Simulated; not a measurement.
**K2MnF4: which magnetic order is lowest**

Aim: find out whether K2MnF4 carries moments, and which collinear order costs least.

Method: PBE with U = 4 eV on Mn d; plane-wave spin-polarised DFT, collinear, PAW, self-consistent single point; PAW set soft_1.

This is a report of a sequence of runs, with most program output left out.

In doubt: couplings from runs with rigid moments are approximate, which bears on exchange couplings and what follows from them.

### Step 1. The starting structure

Symmetry: I4/mmm, No. 139, tetragonal system. Conventional cell: a = 4.155 Å, b = 4.155 Å, c = 13.205 Å, α = 90.00°, β = 90.00°, γ = 90.00°. Nearest to K lie 9 F at 2.57 to 2.94 Å. Mn has 6 F at 2.08 to 2.11 Å nearest. F has 1 Mn at 2.11 Å and 5 K at 2.57 to 2.94 Å nearest. Nearest to F lie 2 Mn at 2.08 Å and 4 K at 2.83 Å. Farther neighbours and most contacts between anions are not listed.

As a file:

```cif
data_structure
_symmetry_space_group_name_H-M 'I4/mmm'
_symmetry_Int_Tables_number 139
_cell_length_a 4.1545
_cell_length_b 4.1545
_cell_length_c 13.2052
_cell_angle_alpha 90.000
_cell_angle_beta 90.000
_cell_angle_gamma 90.000
_cell_volume 227.92
loop_
_atom_site_label
_atom_site_type_symbol
_atom_site_symmetry_multiplicity
_atom_site_Wyckoff_symbol
_atom_site_fract_x
_atom_site_fract_y
_atom_site_fract_z
_atom_site_occupancy
K1 K 4 e 0.00000 0.00000 0.35460 1
Mn1 Mn 2 a 0.00000 0.00000 0.00000 1
F1 F 4 e 0.00000 0.00000 0.15976 1
F2 F 4 c 0.00000 0.50000 0.00000 1
```

### Step 2. Run 1 (ferro +)

The first start has every moment pointing the same way.

input.yaml reads:

```yaml
crystal:
  lattice:
    - [-2.0772624907, 2.0772624907, 6.6026141414]
    - [2.0772624907, -2.0772624907, 6.6026141414]
    - [2.0772624907, 2.0772624907, -6.6026141414]
  atoms:
    - { symbol: K, position: [0.35459956, 0.35459956, 0.0] }
    - { symbol: K, position: [0.64540044, 0.64540044, 0.0] }
    - { symbol: Mn, position: [0.0, 0.0, 0.0], spin: 4.5 }
    - { symbol: F, position: [0.15976346, 0.15976346, 0.0] }
    - { symbol: F, position: [0.84023654, 0.84023654, 0.0] }
    - { symbol: F, position: [0.5, 0.0, 0.5] }
    - { symbol: F, position: [0.0, 0.5, 0.5] }
magnetization:
  spin_polarized: true
kpoints:
  mp_grid: { grid: [8, 8, 8] }
hamiltonian:
  xc: pbe
  hubbard:
    sites: [{ species: Mn, l: d, u_eff: 4.0 }]
    projectors: ortho-atomic
  pseudopotentials: { kind: paw, paw: { folder: soft_1 } }
scf:
  occupations: { method: fermi_dirac, width: 0.05 }
checkpoint:
  write: ground.run
  compress: false
  write_wavefunctions: false
  write_every: 100000
```

The run is started by

```
$ dft run input.yaml --threads 4 --pin off --max-ram 15360MiB --backend cpu --events-out ev --progress --plain --runs-dir out
```

It took 16 s on 4 threads of Arm Neoverse V1, shared host; peak memory 0.73 GiB; 61 s of CPU time.

Site moment by atom:

| atom | site moment (μB) |
| --- | --- |
| K1 | 0.00 |
| K2 | 0.00 |
| Mn3 | 4.19 |
| F4 | 0.03 |
| F5 | 0.03 |
| F6 | 0.06 |
| F7 | 0.06 |

The run ends ferromagnetic, with moments up to 4.19 μB.

### Step 3. Start 2: antiferro q=(0,1/2,0) +−

Wavevectors q are in fractions of the reciprocal vectors of the first cell as typed.

Opposed moments come next; the k mesh has the same density, so that energies compare.

The shells start from the occupation matrices of the lowest run so far, in the hope that the orders share one orbital state.

This order needs a doubled cell of 14 atoms.

input.yaml reads:

```yaml
crystal:
  lattice:
    - [-2.0772624907, 2.0772624907, 6.6026141414]
    - [4.1545249814, -4.1545249814, 13.2052282828]
    - [2.0772624907, 2.0772624907, -6.6026141414]
  atoms:
    - { symbol: K, position: [0.35459956, 0.17729978, 0.0] }
    - { symbol: K, position: [0.35459956, 0.67729978, 0.0] }
    - { symbol: K, position: [0.64540044, 0.32270022, 0.0] }
    - { symbol: K, position: [0.64540044, 0.82270022, 0.0] }
    - { symbol: Mn, position: [0.0, 0.0, 0.0], spin: 4.5 }
    - { symbol: Mn, position: [0.0, 0.5, 0.0], spin: -4.5 }
    - { symbol: F, position: [0.15976346, 0.07988173, 0.0] }
    - { symbol: F, position: [0.15976346, 0.57988173, 0.0] }
    - { symbol: F, position: [0.84023654, 0.42011827, 0.0] }
    - { symbol: F, position: [0.84023654, 0.92011827, 0.0] }
    - { symbol: F, position: [0.5, 0.0, 0.5] }
    - { symbol: F, position: [0.5, 0.5, 0.5] }
    - { symbol: F, position: [0.0, 0.25, 0.5] }
    - { symbol: F, position: [0.0, 0.75, 0.5] }
magnetization:
  spin_polarized: true
kpoints:
  mp_grid: { grid: [8, 4, 8] }
hamiltonian:
  xc: pbe
  hubbard:
    occupation_matrices:
      a2_more:
        matrix:
          - [0.9957, 0.0, 0.0, 0.0, 0.0]
          - [0.0, 0.998, 0.0, 0.0, 0.0]
          - [0.0, 0.0, 0.998, 0.0, 0.0]
          - [0.0, 0.0, 0.0, 0.9947, 0.0]
          - [0.0, 0.0, 0.0, 0.0, 0.998]
      a2_less:
        matrix:
          - [0.0792, 0.0, 0.0, 0.0, 0.0]
          - [0.0, 0.0275, 0.0, 0.0, 0.0]
          - [0.0, 0.0, 0.0275, 0.0, 0.0]
          - [0.0, 0.0, 0.0, 0.0736, 0.0]
          - [0.0, 0.0, 0.0, 0.0, 0.0264]
    sites:
      - { site: 4, l: d, u_eff: 4.0, starting_ns: [{ spin: up, occupation_matrix: a2_more }, { spin: down, occupation_matrix: a2_less }] }
      - { site: 5, l: d, u_eff: 4.0, starting_ns: [{ spin: up, occupation_matrix: a2_less }, { spin: down, occupation_matrix: a2_more }] }
    projectors: ortho-atomic
  pseudopotentials: { kind: paw, paw: { folder: soft_1 } }
scf:
  occupations: { method: fermi_dirac, width: 0.05 }
  lower_state_search: "off"
checkpoint:
  write: ground.run
  compress: false
  write_wavefunctions: false
  write_every: 100000
```

The job ended after 43 s (4 threads; peak memory 2.2 GiB; 2.8 min of CPU time).

Site moment by atom:

| atom | site moment (μB) |
| --- | --- |
| K1 | 0.00 |
| K2 | 0.00 |
| K3 | 0.00 |
| K4 | 0.00 |
| Mn5 | 4.18 |
| Mn6 | -4.18 |
| F7 | 0.03 |
| F8 | -0.03 |
| F9 | -0.03 |
| F10 | 0.03 |
| F11 | 0.06 |
| F12 | -0.06 |
| F13 | 0.00 |
| F14 | 0.00 |

The run ends antiferromagnetic, with moments up to 4.18 μB, 1.73 meV an atom below the first run in free energy.

### Step 4. Run 3 (antiferro q=(0,0,1/2) +−)

The density is converged from the given moments; the state reached depends on that start.

To compare like with like, the orbital state of the lowest run so far is carried over.

This order needs a doubled cell of 14 atoms.

This run holds the same structure in another cell (b 14.453 → 7.227 Å, c 7.227 → 14.453 Å).

input.yaml reads:

```yaml
crystal:
  lattice:
    - [-2.0772624907, 2.0772624907, 6.6026141414]
    - [2.0772624907, -2.0772624907, 6.6026141414]
    - [4.1545249814, 4.1545249814, -13.2052282828]
  atoms:
    - { symbol: K, position: [0.35459956, 0.35459956, 0.0] }
    - { symbol: K, position: [0.35459956, 0.35459956, 0.5] }
    - { symbol: K, position: [0.64540044, 0.64540044, 0.0] }
    - { symbol: K, position: [0.64540044, 0.64540044, 0.5] }
    - { symbol: Mn, position: [0.0, 0.0, 0.0], spin: 4.5 }
    - { symbol: Mn, position: [0.0, 0.0, 0.5], spin: -4.5 }
    - { symbol: F, position: [0.15976346, 0.15976346, 0.0] }
    - { symbol: F, position: [0.15976346, 0.15976346, 0.5] }
    - { symbol: F, position: [0.84023654, 0.84023654, 0.0] }
    - { symbol: F, position: [0.84023654, 0.84023654, 0.5] }
    - { symbol: F, position: [0.5, 0.0, 0.25] }
    - { symbol: F, position: [0.5, 0.0, 0.75] }
    - { symbol: F, position: [0.0, 0.5, 0.25] }
    - { symbol: F, position: [0.0, 0.5, 0.75] }
magnetization:
  spin_polarized: true
kpoints:
  mp_grid: { grid: [8, 8, 4] }
hamiltonian:
  xc: pbe
  hubbard:
    occupation_matrices:
      a2_more:
        matrix:
          - [0.9956, 0.0, 0.0, 0.0003, 0.0]
          - [0.0, 0.998, 0.0, 0.0, 0.0]
          - [0.0, 0.0, 0.998, 0.0, 0.0]
          - [0.0003, 0.0, 0.0, 0.994, 0.0]
          - [0.0, 0.0, 0.0, 0.0, 0.998]
      a2_less:
        matrix:
          - [0.0803, 0.0, 0.0, -0.0022, 0.0]
          - [0.0, 0.0279, 0.0, 0.0, 0.0]
          - [0.0, 0.0, 0.0275, 0.0, 0.0]
          - [-0.0022, 0.0, 0.0, 0.0771, 0.0]
          - [0.0, 0.0, 0.0, 0.0, 0.0268]
    sites:
      - { site: 4, l: d, u_eff: 4.0, starting_ns: [{ spin: up, occupation_matrix: a2_more }, { spin: down, occupation_matrix: a2_less }] }
      - { site: 5, l: d, u_eff: 4.0, starting_ns: [{ spin: up, occupation_matrix: a2_less }, { spin: down, occupation_matrix: a2_more }] }
    projectors: ortho-atomic
  pseudopotentials: { kind: paw, paw: { folder: soft_1 } }
scf:
  occupations: { method: fermi_dirac, width: 0.05 }
  lower_state_search: "off"
checkpoint:
  write: ground.run
  compress: false
  write_wavefunctions: false
  write_every: 100000
```

Elapsed: 54 s, on 4 threads; peak memory 2.2 GiB; 3.6 min of CPU time.

Site moment by atom:

| atom | site moment (μB) |
| --- | --- |
| K1 | 0.00 |
| K2 | 0.00 |
| K3 | 0.00 |
| K4 | 0.00 |
| Mn5 | 4.18 |
| Mn6 | -4.18 |
| F7 | 0.03 |
| F8 | -0.03 |
| F9 | 0.03 |
| F10 | -0.03 |
| F11 | 0.00 |
| F12 | 0.00 |
| F13 | 0.00 |
| F14 | 0.00 |

The run ends antiferromagnetic, with moments up to 4.18 μB, 3.35 meV an atom below the first run in free energy.

### Step 5. Start 4: antiferro q=(0,1/2,0) +−

A self-consistent run from these starting moments shows which magnetic state they lead to.

An open shell under U can end in several orbital states, so this order is run again from the occupation matrices of the lowest run so far.

input.yaml reads:

```yaml
crystal:
  lattice:
    - [-2.0772624907, 2.0772624907, 6.6026141414]
    - [4.1545249814, -4.1545249814, 13.2052282828]
    - [2.0772624907, 2.0772624907, -6.6026141414]
  atoms:
    - { symbol: K, position: [0.35459956, 0.17729978, 0.0] }
    - { symbol: K, position: [0.35459956, 0.67729978, 0.0] }
    - { symbol: K, position: [0.64540044, 0.32270022, 0.0] }
    - { symbol: K, position: [0.64540044, 0.82270022, 0.0] }
    - { symbol: Mn, position: [0.0, 0.0, 0.0], spin: 4.5 }
    - { symbol: Mn, position: [0.0, 0.5, 0.0], spin: -4.5 }
    - { symbol: F, position: [0.15976346, 0.07988173, 0.0] }
    - { symbol: F, position: [0.15976346, 0.57988173, 0.0] }
    - { symbol: F, position: [0.84023654, 0.42011827, 0.0] }
    - { symbol: F, position: [0.84023654, 0.92011827, 0.0] }
    - { symbol: F, position: [0.5, 0.0, 0.5] }
    - { symbol: F, position: [0.5, 0.5, 0.5] }
    - { symbol: F, position: [0.0, 0.25, 0.5] }
    - { symbol: F, position: [0.0, 0.75, 0.5] }
magnetization:
  spin_polarized: true
kpoints:
  mp_grid: { grid: [8, 4, 8] }
hamiltonian:
  xc: pbe
  hubbard:
    occupation_matrices:
      a2_more:
        matrix:
          - [0.9954, 0.0, 0.0, 0.0, 0.0]
          - [0.0, 0.998, 0.0, 0.0, 0.0]
          - [0.0, 0.0, 0.998, 0.0, 0.0]
          - [0.0, 0.0, 0.0, 0.9936, 0.0]
          - [0.0, 0.0, 0.0, 0.0, 0.998]
      a2_less:
        matrix:
          - [0.0813, 0.0, 0.0, 0.0, 0.0]
          - [0.0, 0.0279, 0.0, 0.0, 0.0]
          - [0.0, 0.0, 0.0279, 0.0, 0.0]
          - [0.0, 0.0, 0.0, 0.0805, 0.0]
          - [0.0, 0.0, 0.0, 0.0, 0.0273]
    sites:
      - { site: 4, l: d, u_eff: 4.0, starting_ns: [{ spin: up, occupation_matrix: a2_more }, { spin: down, occupation_matrix: a2_less }] }
      - { site: 5, l: d, u_eff: 4.0, starting_ns: [{ spin: up, occupation_matrix: a2_less }, { spin: down, occupation_matrix: a2_more }] }
    projectors: ortho-atomic
  pseudopotentials: { kind: paw, paw: { folder: soft_1 } }
scf:
  occupations: { method: fermi_dirac, width: 0.05 }
  lower_state_search: "off"
checkpoint:
  write: ground.run
  compress: false
  write_wavefunctions: false
  write_every: 100000
```

The job ended after 43 s (4 threads; peak memory 2.2 GiB; 2.8 min of CPU time).

The run ends antiferromagnetic, with moments up to 4.18 μB, 1.73 meV an atom below the first run in free energy.

It ends on the same state as the earlier run of this order.

### Step 6. Start 5: ferro +

The same order again, its shells started from the orbital state of the lowest run.

input.yaml reads:

```yaml
crystal:
  lattice:
    - [-2.0772624907, 2.0772624907, 6.6026141414]
    - [2.0772624907, -2.0772624907, 6.6026141414]
    - [2.0772624907, 2.0772624907, -6.6026141414]
  atoms:
    - { symbol: K, position: [0.35459956, 0.35459956, 0.0] }
    - { symbol: K, position: [0.64540044, 0.64540044, 0.0] }
    - { symbol: Mn, position: [0.0, 0.0, 0.0], spin: 4.5 }
    - { symbol: F, position: [0.15976346, 0.15976346, 0.0] }
    - { symbol: F, position: [0.84023654, 0.84023654, 0.0] }
    - { symbol: F, position: [0.5, 0.0, 0.5] }
    - { symbol: F, position: [0.0, 0.5, 0.5] }
magnetization:
  spin_polarized: true
kpoints:
  mp_grid: { grid: [8, 8, 8] }
hamiltonian:
  xc: pbe
  hubbard:
    occupation_matrices:
      a2_more:
        matrix:
          - [0.9954, 0.0, 0.0, 0.0, 0.0]
          - [0.0, 0.998, 0.0, 0.0, 0.0]
          - [0.0, 0.0, 0.998, 0.0, 0.0]
          - [0.0, 0.0, 0.0, 0.9936, 0.0]
          - [0.0, 0.0, 0.0, 0.0, 0.998]
      a2_less:
        matrix:
          - [0.0813, 0.0, 0.0, 0.0, 0.0]
          - [0.0, 0.0279, 0.0, 0.0, 0.0]
          - [0.0, 0.0, 0.0279, 0.0, 0.0]
          - [0.0, 0.0, 0.0, 0.0805, 0.0]
          - [0.0, 0.0, 0.0, 0.0, 0.0273]
    sites:
      - { site: 2, l: d, u_eff: 4.0, starting_ns: [{ spin: up, occupation_matrix: a2_more }, { spin: down, occupation_matrix: a2_less }] }
    projectors: ortho-atomic
  pseudopotentials: { kind: paw, paw: { folder: soft_1 } }
scf:
  occupations: { method: fermi_dirac, width: 0.05 }
  lower_state_search: "off"
checkpoint:
  write: ground.run
  compress: false
  write_wavefunctions: false
  write_every: 100000
```

Wall time 13 s (4 threads); peak memory 0.72 GiB.

The run ends ferromagnetic, with moments up to 4.19 μB.

It ends on the same state as the earlier run of this order.

### Step 7. The states side by side

Lowest of the starts tried; no proof of the ground state. Ranking, by row:

| typed order | final state | order kept | energy over the lowest (meV an atom) | energy (meV a magnetic atom) | largest moment (μB) | net moment (μB a cell) | atoms |
| --- | --- | --- | --- | --- | --- | --- | --- |
| antiferro q=(0,0,1/2) +- | antiferromagnetic | yes | 0 | 0 | 4.176 | 0 | 14 |
| antiferro q=(0,1/2,0) +- | antiferromagnetic | yes | 1.62 | 11.34 | 4.184 | 0 | 14 |
| ferro + | ferromagnetic | yes | 3.353 | 23.47 | 4.192 | 5 | 7 |

### Step 8. Do the couplings give these energies?

Couplings from a run on the lowest state (rigid moments), the nearest shells, then any above a tenth of the largest J:

| pair | distance (Å) | mean J (meV) | range within the shell (meV) |
| --- | --- | --- | --- |
| Mn–Mn | 4.15 | -3.81 | 0 |
| Mn–Mn | 5.88 | -0.0453 | 0 |
| Mn–Mn | 7.23 | -3.8e-4 | 0 |
| Mn–Mn | 8.31 | 0.00884 | 0 |
| Mn–Mn | 9.29 | 4.5e-5 | 0 |
| Mn–Mn | 9.31 | -7.0e-5 | 0 |

With E = −Σ J e·e over ordered pairs, summed pair by pair out to 11.01 Å, the orders cost (meV a magnetic atom):

| typed order | self-consistent | from the couplings |
| --- | --- | --- |
| antiferro q=(0,0,1/2) +- | 0.0 | 0.0 |
| antiferro q=(0,1/2,0) +- | 11.3 | 14.9 |
| ferro + | 23.5 | 30.5 |

### Step 9. Outcome

```yaml
lowest_state_found: antiferromagnetic (typed antiferro q=(0,0,1/2) +−)
largest_site_moment_in_that_state: 4.18 μB
net_moment_a_cell_in_that_state: 0 μB
next_state: antiferromagnetic, 11.3 meV a magnetic atom higher
```

Of the runs that finished, the antiferromagnetic state from the start «antiferro q=(0,0,1/2) +−» lies lowest, with moments up to 4.18 μB, 11 meV a magnetic atom below the next, another antiferromagnetic state. The moments on Mn change by no more than 1 % between the orders, so they keep their size. The couplings rank the orders as the self-consistent runs do; the largest miss is 7.02 meV, on an order at 23.5 meV.

What this leaves open: Only 3 distinct end states were reached, which is no proof of the ground state: further patterns and wavevectors are not in the ranking. The cell is a computed entry of a database, at its computed volume; whether it is the phase that this substance takes at low temperature was not checked, so the results belong to this structure alone. The program's own search for lower states was off in the run that this rests on.

[Logs and program files are shortened in this print: banners, set-up blocks, solver, clock and traceback lines can be left out without a mark of their own.]

[Logs are printed without paths, hosts, clocks, repeated set-up lines and the standing remarks that a program may print on its own settings, such as how far it seeks lower states.]

[Hosts, paths, dates, database ids (printed as entryN), source tags and the programs' standing remarks are cut or masked in the printed files.]

[Where a cell is said to come from a database of computed structures, the database is the Materials Project.]
